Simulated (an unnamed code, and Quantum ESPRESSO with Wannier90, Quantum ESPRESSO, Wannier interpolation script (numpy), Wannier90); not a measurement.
# Ir: Hall conductivities by two programs

The same cell of Ir goes through two programs. Which numbers are robust?

Main program and level: unnamed code, and Quantum ESPRESSO with Wannier90; PBE, plane waves, spinors with spin–orbit coupling; Wannier interpolation.

The database entry behind the starting cell differs from later determinations by our own check (0.1 to 0.3 % short, probably kX units), so it need not match the best structure at ambient conditions.

## (1) Starting point

It takes space group Fm-3m (No. 225, cubic). The conventional cell has a = 3.831 Å, b = 3.831 Å, c = 3.831 Å, α = 90.00°, β = 90.00°, γ = 90.00°. Ir has 12 Ir at 2.71 Å nearest.

As a file:

```cif
data_structure
_symmetry_space_group_name_H-M 'P 1'
_symmetry_Int_Tables_number 1
_cell_length_a 2.7091
_cell_length_b 2.7091
_cell_length_c 2.7091
_cell_angle_alpha 60.000
_cell_angle_beta 60.000
_cell_angle_gamma 60.000
_cell_volume 14.06
loop_
_atom_site_label
_atom_site_type_symbol
_atom_site_fract_x
_atom_site_fract_y
_atom_site_fract_z
_atom_site_occupancy
Ir1 Ir 0.00000 0.00000 0.00000 1
```

The cell is taken from the Crystallography Open Database. 

## (2) Self-consistent run, the unnamed code

A spin Hall current needs spin–orbit coupling here, so the states are spinors from the start. The run fixes the density and the energy scale for the windows of the Wannier step. A path through the zone is solved too, as a test for the model.

input.yaml reads:

```yaml
crystal:
  lattice:
    - [0.0, 1.9156, 1.9156]
    - [1.9156, 0.0, 1.9156]
    - [1.9156, 1.9156, 0.0]
  atoms:
    - { symbol: Ir, position: [0.0, 0.0, 0.0] }
kpoints:
  mp_grid: { grid: [9, 9, 9] }
  band_path:
    path:
      - [0.0, 0.0, 0.0]
      - [0.5, 0.0, 0.5]
      - [0.625, 0.25, 0.625]
      - [0.375, 0.375, 0.75]
      - [0.0, 0.0, 0.0]
      - [0.5, 0.5, 0.5]
    npoints: 15
scf:
  occupations: { method: fermi_dirac, width: 0.05 }
  n_extra_bands: 11
  max_iter: 120
hamiltonian:
  xc: pbe
  pseudopotentials: { kind: nc_fr }
magnetization:
  noncollinear: true
  spin_orbit: true
basis:
  ecutwfc: 740.0
output:
  write_bands: true
  eigenvalues: true
checkpoint:
  write: ck
```

Started as:

```sh
dft run input.yaml --threads 4 --pin off --max-ram 8192MiB --backend cpu --events-out ev --progress --plain --runs-dir out
```

Numbers of over 12 decimals in the logs are rounded to 6 here.

The program printed:

```text
Warning: basis.ecutwfc = 740 eV is below the records' recommended 925.187132 eV, and the density's cutoff is lower with it unless basis.ecutrho_ratio is high enough to keep the records' density cutoff: compare with a run at a higher cutoff
scf.n_extra_bands = 11 over 17 filled bands (N_el = 17.0): the run solves 28 bands
Engine: dft, aarch64-unknown-linux-gnu
Pseudopotentials: kind: nc_fr
[...]
k-point 0: bands = [... 13 lower, 21.8684, 22.6982, 22.6982, 25.0856, 25.0856, 25.0856, 25.0856, 39.7126, ... 7 higher]
  k-point 1: bands = [... 13 lower, 22.0170, 22.8322, 22.8322, 24.8774, 24.8774, 25.0389, 25.0389, 40.6275, ... 7 higher]
  k-point 2: bands = [... 13 lower, 22.1483, 23.1629, 23.1629, 24.7920, 24.7920, 25.3125, 25.3125, 40.2488, ... 7 higher]
  k-point 34: bands = [... 13 lower, 21.4729, 24.5938, 24.5938, 27.3803, 27.3803, 32.6971, 32.6971, 35.4189, ... 7 higher]
[key lines of the parts left out:]
SCF converged after 7 iterations
Magnetization: |M| = 0.0000 μB,  M = (+0.0000, +0.0000, +0.0000) μB
Free energy (F): -3139.049034 eV
Fermi energy:    26.147568 eV
```

It took 4.7 s on 4 threads of Arm Neoverse N1, shared host; peak memory 0.35 GiB; 18 s of CPU time.

This step gave:

| Item | Value |
| --- | --- |
| Fermi energy | 26.15 eV |

The run, held to time reversal, converged; its Fermi energy lies at 26.15 eV on this program's zero.

The cutoff lies under the one recommended for these potentials, to save time; total energies need not be converged at it.

## (3) The Wannier set

Hall sums need up to millions of k-points, far too many to solve directly. Wannier functions carry the Hamiltonian from a coarse mesh to any point. States in the frozen window are kept exactly on the mesh, and the wide outer window gives the s and p orbitals states to project on.

Trial orbitals: Ir 6s, Ir 6p and Ir 5d (18 spinor functions). The windows are counted from the Fermi energy of the run before: outer to 42.7 eV above it, frozen to 3.0 eV.

input.yaml, the sections that differ from step 2:

```yaml
kpoints:
  mp_grid: { grid: [9, 9, 9] }
checkpoint:
  read: ck
  post_process_only: true
output:
  wannier:
    kmesh: [6, 6, 6]
    projections:
      - { species: Ir, l: s, shell: 6 }
      - { species: Ir, l: p, shell: 6 }
      - { species: Ir, l: d, shell: 5 }
    seedname: w
    disentanglement: { window: [14.8, 68.86], frozen_window: [14.8, 29.15] }
# crystal, scf, hamiltonian, magnetization, basis: as in step 2
```

The program printed:

```text
[...]
Ir: the file doesn't list 6p, so it is added from the neutral free atom
[...]
Crystal: 1 atoms, lattice volume = 14.059 Å³
Basis set: ecut = 740 eV, 645 PW (Γ)
Bands: 28, of which v1, the nominal top of the filled ones, is band 17 counted from 1 (16 counted from 0)
Symmetry: 48 space group operations + 48 with time reversal
[...]
k-points: 35 of 729
[...]
--- Band table (eV; the first three rows and the last of 35) ---
  k-point 0: bands = [... 13 lower, 21.8684, 22.6982, 22.6982, 25.0856, 25.0856, 25.0856, 25.0856, 39.7126, ... 7 higher]
  k-point 1: bands = [... 13 lower, 22.0170, 22.8322, 22.8322, 24.8774, 24.8774, 25.0389, 25.0389, 40.6275, ... 7 higher]
  k-point 2: bands = [... 13 lower, 22.1483, 23.1629, 23.1629, 24.7920, 24.7920, 25.3125, 25.3125, 40.2488, ... 7 higher]
  k-point 34: bands = [... 13 lower, 21.4729, 24.5938, 24.5938, 27.3803, 27.3803, 32.6971, 32.6971, 35.4189, ... 7 higher]
[key lines of the parts left out:]
Magnetization: |M| = 0.0000 μB,  M = (+0.0000, +0.0000, +0.0000) μB
Free energy (F): -3139.049034 eV
Fermi energy:    26.147568 eV
```

It took 15 s on 4 threads; peak memory 0.62 GiB; 51 s of CPU time.

The run wrote the overlaps, projections and energies for the next step.

## (4) Interpolation on dense meshes

Now the model is summed over the zone. Several meshes show the convergence; the finer ones use the symmetry of the state to skip equivalent points.

A script picks the subspace from the projections, lowers the spread by a short descent, and takes spin and orbital operators from the orthonormalised projections. Pairs of states closer than 0.02 eV are damped in the spin and orbital sums (the key broadening serves the optics alone). Meshes are rounded to multiples of the Wannier mesh, and the results are averaged over the point group, which imposes its zeros and equalities. The tops of the windows are set anew from the energies on the Wannier mesh. 

berry.in reads:

```
seed = w
model = projections
fermi_energy = 26.14757
temperature = 300
threads = 4
electrons = 9
meshes = 42 42 42  96 96 96  144 144 144
reduce_mesh = true
outer_window = 14.8 65.50
frozen_window = 14.8 29.15
subspace_iterations = 15
spread_steps = 150
start = atomic
broadening = 0.1
bands_file = bands.tsv
path = 0 0 0  0.5 0 0.5  0.625 0.25 0.625  0.375 0.375 0.75  0 0 0  0.5 0.5 0.5
check_window = 1.5
```

Started as:

```sh
python berry.py berry.in
```

The program printed:

```text
Wannier interpolation of Berry-phase quantities

 bands 44, functions 18, k-points 216 (6 6 6), neighbours 8
 states in the outer window: 30 to 34; frozen: 10 to 12
 subspace: Omega_I = 15.3666 A^2 after 15 iterations; least singular value of the projections 5.47e-02; spread descent 16 steps; share on the trial orbitals 0.9877
 total spread 24.9250 A^2
   n      centre (A)                     spread (A^2)
   1    0.0000    0.0000    0.0000     1.6774
   2    0.0000    0.0000    0.0000     1.6774
   3    0.0000    0.0000    0.0000     2.2016
   4    0.0000    0.0000    0.0000     2.2016
   5    0.0000    0.0000    0.0000     2.2019
   6    0.0000    0.0000    0.0000     2.2019
[...]
sums are averaged over 96 operations of the point group (48 with time reversal)
 Fermi level of the model for 9 electrons at 300 K: 26.1856 eV (+38 meV from the typed one)

 bands on the path within 1.5 eV of the Fermi level: miss against the run's own, r.m.s. 14.6 meV, largest 109 meV (576 levels)
 model ready after 12 s

 anomalous Hall conductivity at the Fermi level (S/cm)
   mesh            T = 0: yz          zx          xy    |  T: yz          zx          xy       seconds   points summed
   42   42   42          0.0         0.0         0.0  |         0.0         0.0         0.0      19.8     74088
   96   96   96          0.0         0.0         0.0  |         0.0         0.0         0.0       8.8     31320
  144  144  144          0.0         0.0         0.0  |         0.0         0.0         0.0      23.8     89208
 mesh 42 42 42: spin Hall z:xy x:yz y:zx     307.6     307.6     307.6; orbital    5404.0    5404.0    5404.0; Nernst   0.000   0.000   0.000
 mesh 96 96 96: spin Hall z:xy x:yz y:zx     307.9     307.9     307.9; orbital    5397.6    5397.6    5397.6; Nernst   0.000   0.000   0.000
 mesh 144 144 144: spin Hall z:xy x:yz y:zx     309.8     309.8     309.8; orbital    5395.7    5395.7    5395.7; Nernst   0.000   0.000   0.000
 largest part removed by the averaging on the shifted mesh 42 42 42 (noise of model and mesh): ahc 0, shc 9, ohc 16

 at the Fermi level, T = 300 K: states below 9.000, density of states 0.898 /eV a cell
[...]
plasma energies xx yy zz (eV):    9.997    9.997    9.997
[...]
spin Hall conductivity ((hbar/e) S/cm); rows current, columns field
   x         0.0        0.0        0.0
             0.0        0.0      309.8
             0.0     -309.8        0.0
   y         0.0        0.0     -309.8
             0.0        0.0        0.0
           309.8        0.0        0.0
   z         0.0      309.8        0.0
          -309.8        0.0        0.0
             0.0        0.0        0.0
 orbital (atom-centred) Hall conductivity ((hbar/e) S/cm); rows current, columns field
   x         0.0        0.0        0.0
             0.0        0.0     5395.7
             0.0    -5395.7        0.0
   y         0.0        0.0    -5395.7
             0.0        0.0        0.0
          5395.7        0.0        0.0
   z         0.0     5395.7        0.0
         -5395.7        0.0        0.0
             0.0        0.0        0.0
[...]
done after 64 s
```

Elapsed: 65 s, on 4 threads; peak memory 0.31 GiB.

Counting electrons on the dense mesh moves the Fermi energy by +38 meV from the typed one; the mesh and smearing of the self-consistent run and the miss of the model all enter. All sums of the script use the moved value.

The model follows the run's bands within 1.5 eV of the Fermi energy to 15 meV r.m.s. and 109 meV at worst, inside the 50 and 400 meV that were set as limits.

On the meshes from coarse to fine the spin Hall component z:xy at 300 K reads 308, 308 and 310 (hbar/e) S/cm. The last step changes it by under 1 %, so at the Fermi energy the sum has settled for this model.

T = 300 K, mesh [144, 144, 144]. Spin Hall conductivity, z:xy = x:yz = y:zx against shift of the Fermi energy, zero at the neutral filling:

shift of the Fermi energy (eV), spin Hall conductivity, z:xy = x:yz = y:zx ((hbar/e) S/cm) and a bar from the least value:
```
    -1.50       -514 ##
    -1.40       -584 #
    -1.30       -645 #
    -1.20       -700 
    -1.10       -613 #
    -1.00       -458 ###
    -0.90       -380 ####
    -0.80       -317 ####
    -0.65       -226 #####
    -0.55       -164 ######
    -0.45        -97 #######
    -0.35        -24 ########
    -0.25         58 ########
    -0.15        149 #########
    -0.05        252 ###########
     0.00        310 ###########
     0.05        370 ############
     0.15        500 #############
     0.25        636 ###############
     0.35        775 ################
     0.45        918 ##################
     0.55       1073 ####################
     0.65       1280 ######################
     0.80       1753 ###########################
     0.90       1965 ##############################
     1.00       2005 ##############################
     1.10       1964 ##############################
     1.20       1870 #############################
     1.30       1744 ###########################
     1.40       1606 ##########################
     1.50       1491 ########################
```

## (5) SCF on spinors, Quantum ESPRESSO

The second program starts from the same cell.

scf.in reads:

```
&control
  calculation = 'scf', prefix = 'w', outdir = './tmp', pseudo_dir = './pseudo'
/
&system
  ibrav = 0, nat = 1, ntyp = 1
  ecutwfc = 58
  occupations = 'smearing', smearing = 'fd', degauss = 0.003675
  nbnd = 29
  noncolin = .true., lspinorb = .true.
/
&electrons
  conv_thr = 1e-09, mixing_beta = 0.4, mixing_mode = 'plain', electron_maxstep = 100
/
CELL_PARAMETERS angstrom
 0.00000000 1.91560000 1.91560000
 1.91560000 0.00000000 1.91560000
 1.91560000 1.91560000 0.00000000
ATOMIC_SPECIES
 Ir 1.0 Ir.upf
ATOMIC_POSITIONS crystal
 Ir 0.00000000 0.00000000 0.00000000
K_POINTS automatic
 9 9 9 0 0 0
```

Started as:

```sh
OMP_NUM_THREADS=1 mpirun -n 4 pw.x -nk 4 -in scf.in > scf.out
```

The program printed:

```text
[excerpt: banner, timings and solver notes left out]
Program PWSCF v.7.5 starts
     bravais-lattice index     =            0
     lattice parameter (alat)  =       5.1194  a.u.
     unit-cell volume          =      94.8727 (a.u.)^3
     number of atoms/cell      =            1
     number of atomic types    =            1
     number of electrons       =        17.00
     number of Kohn-Sham states=           29
[...]
Called by electrons:
     Called by c_bands:
     Called by *egterg:
     Called by h_psi:
     General routines
     Parallel routines
=------------------------------------------------------------------------------=
   JOB DONE.
=------------------------------------------------------------------------------=
=------------------------------------------------------------------------------=
   JOB DONE.
=------------------------------------------------------------------------------=
[key lines of the parts left out:]
!    total energy              =    -230.71653720 Ry
the Fermi energy is    26.1486 ev
convergence has been achieved in   7 iterations
```

Read from the output:

```
Fermi energy : 26.15 eV
```

The run, held to time reversal, converged; its Fermi energy lies at 26.15 eV on this program's zero.

## (6) Non-self-consistent run

This interface needs every point of a uniform mesh, without symmetry, and many empty states for the outer window.

nscf.in reads:

```
&control
  calculation = 'nscf', prefix = 'w', outdir = './tmp', pseudo_dir = './pseudo', verbosity = 'low'
/
&system
  ibrav = 0, nat = 1, ntyp = 1
  ecutwfc = 58
  occupations = 'smearing', smearing = 'fd', degauss = 0.003675
  nbnd = 46
  noncolin = .true., lspinorb = .true.
  nosym = .true., noinv = .true.
/
&electrons
  conv_thr = 1e-09, mixing_beta = 0.4, mixing_mode = 'plain', electron_maxstep = 100, diago_full_acc = .true.
/
CELL_PARAMETERS angstrom
 0.00000000 1.91560000 1.91560000
 1.91560000 0.00000000 1.91560000
 1.91560000 1.91560000 0.00000000
ATOMIC_SPECIES
 Ir 1.0 Ir.upf
ATOMIC_POSITIONS crystal
 Ir 0.00000000 0.00000000 0.00000000
K_POINTS crystal
216
 0.0000000000 0.0000000000 0.0000000000 0.00462963
 0.0000000000 0.0000000000 0.1666666667 0.00462963
 0.0000000000 0.0000000000 0.3333333333 0.00462963
 ... (the rest of the uniform mesh)
```

Started as:

```sh
OMP_NUM_THREADS=1 mpirun -n 4 pw.x -nk 4 -in nscf.in > nscf.out
```

The program printed:

```text
[excerpt: banner, timings and solver notes left out]
[banner, memory and clock lines left out]
     bravais-lattice index     =            0
     lattice parameter (alat)  =       5.1194  a.u.
     unit-cell volume          =      94.8727 (a.u.)^3
     number of atoms/cell      =            1
     number of atomic types    =            1
     number of electrons       =        17.00
     number of Kohn-Sham states=           46
     kinetic-energy cutoff     =      58.0000  Ry
     charge density cutoff     =     232.0000  Ry
[...]
Dense  grid:     5769 G-vectors     FFT dimensions: (  25,  25,  25)
     The potential is recalculated from file :
     ./tmp/w.save/charge-density
     Starting wfcs are   20 randomized atomic wfcs +   26 random wfcs
     Band Structure Calculation
     End of band structure calculation
     Number of k-points >= 100: set verbosity='high' to print the bands.
     the Fermi energy is    25.7630 ev
     (compare with:    26.1486 eV, computed in scf)
     XML data file, pseudopotentials, collected wavefunctions
```

## (7) Overlaps, projections and spin matrices

Overlaps between neighbouring points give spreads and the position operator; the spin matrices serve the spin current.

pw2wan.in reads:

```
&inputpp
  outdir = './tmp', prefix = 'w', seedname = 'w'
  write_mmn = .true., write_amn = .true., write_spn = .true., spn_formatted = .true.
/
```

Started as:

```sh
OMP_NUM_THREADS=1 mpirun -n 4 pw2wannier90.x -in pw2wan.in > pw2wannier90.out
```

The program printed:

```text
[excerpt: banner, timings and solver notes left out]
[banner, memory and clock lines left out]
     Reading nscf_save data
     ./tmp/w.save/
     IMPORTANT: XC functional enforced from input :
     Exchange-correlation= PBE
                           (   1   4   3   4   0   0   0)
     Any further DFT definition will be discarded
     Please, verify this is what you really want
     Reading collected, re-writing distributed wavefunctions
      Spin CASE ( non-collinear )
  Wannier mode is: standalone
  -----------------
  *** Reading nnkp
  -----------------
[...]
0.000000    0.000000    0.000000  1  1  1    1.000000
[... cut ...]
  *** Compute  A projections
  Number of local k points =      216
  AMN calculated
  ---------------
  *** Compute  M
  ---------------
  Number of local k points =      216
  MMN calculated
  ------------------
  *** Compute  Spin
  ------------------
  Number of local k points =      216
  SPIN calculated
  *** Orbital terms are not computed
  *** SHC terms are not computed
  ----------------
  *** Write bands
  ----------------
  *** Plot info is not printed
  *** Parity info is not printed
  ------------
  *** Stop pp
  ------------
     Internal routines:
     Internal routines:
```

## (8) Wannier90

The subspace is chosen for smoothness across the zone with the frozen states kept; with no localisation steps the functions are the projections of the trial orbitals on that subspace.

w.win reads:

```
num_wann = 18
num_bands = 38
exclude_bands = 1-8
dis_win_max = 69.41
dis_froz_max = 29.15
dis_num_iter = 100
dis_conv_tol = 1e-7
dis_mix_ratio = 0.8
num_iter = 0
conv_tol = 1e-6
conv_window = 4
num_print_cycles = 50
guiding_centres = true
spinors = true
spn_formatted = true
write_u_matrices = true
begin projections
f=0.000000,0.000000,0.000000:s;p;d
end projections
begin unit_cell_cart
ang
 0.00000000 1.91560000 1.91560000
 1.91560000 0.00000000 1.91560000
 1.91560000 1.91560000 0.00000000
end unit_cell_cart
begin atoms_frac
Ir 0.00000000 0.00000000 0.00000000
end atoms_frac
mp_grid = 6 6 6
begin kpoints
 0.0000000000 0.0000000000 0.0000000000
 0.0000000000 0.0000000000 0.1666666667
 0.0000000000 0.0000000000 0.3333333333
 ... (the rest of the uniform mesh)
end kpoints
```

Started as:

```sh
OMP_NUM_THREADS=1 mpirun -n 4 wannier90.x w > wannier90.out
```

The program printed:

```text
[excerpt: banners, tables of k-points and intermediate centres left out]
                                    SYSTEM
                                    ------
                              Lattice Vectors (Ang)
                    a_1     0.000000   1.915600   1.915600
                    a_2     1.915600   0.000000   1.915600
                    a_3     1.915600   1.915600   0.000000
                   Unit Cell Volume:      14.05868  (Ang^3)
                        Reciprocal-Space Vectors (Ang^-1)
                    b_1    -1.640005   1.640005   1.640005
[...]
 All done: wannier90 exiting
```

This step gave:

* gauge-invariant spread: 14.66 Å²
* diagonal spread: 0.003193 Å²
* off-diagonal spread: 10.53 Å²
* total spread: 25.19 Å²

Interpolated by postw90 (geninterp) along a path through the zone, the model misses the run's bands near the Fermi energy by 13 meV r.m.s. (95 meV at most).

(Part 1 of 2 ends here.)

[Logs and program files are shortened in this print: banners, set-up blocks, solver, clock and traceback lines can be left out without a mark of their own.]

[Logs are printed without paths, hosts, clocks, repeated set-up lines and the standing remarks that a program may print on its own settings, such as how far it seeks lower states.]

[Hosts, paths, dates, database ids (printed as entryN), source tags and the programs' standing remarks are cut or masked in the printed files.]

[Where a cell is said to come from a database of computed structures, the database is the Materials Project.]

[Lattice constants of own cells that a recipe calls measured were typed without a cited source.]
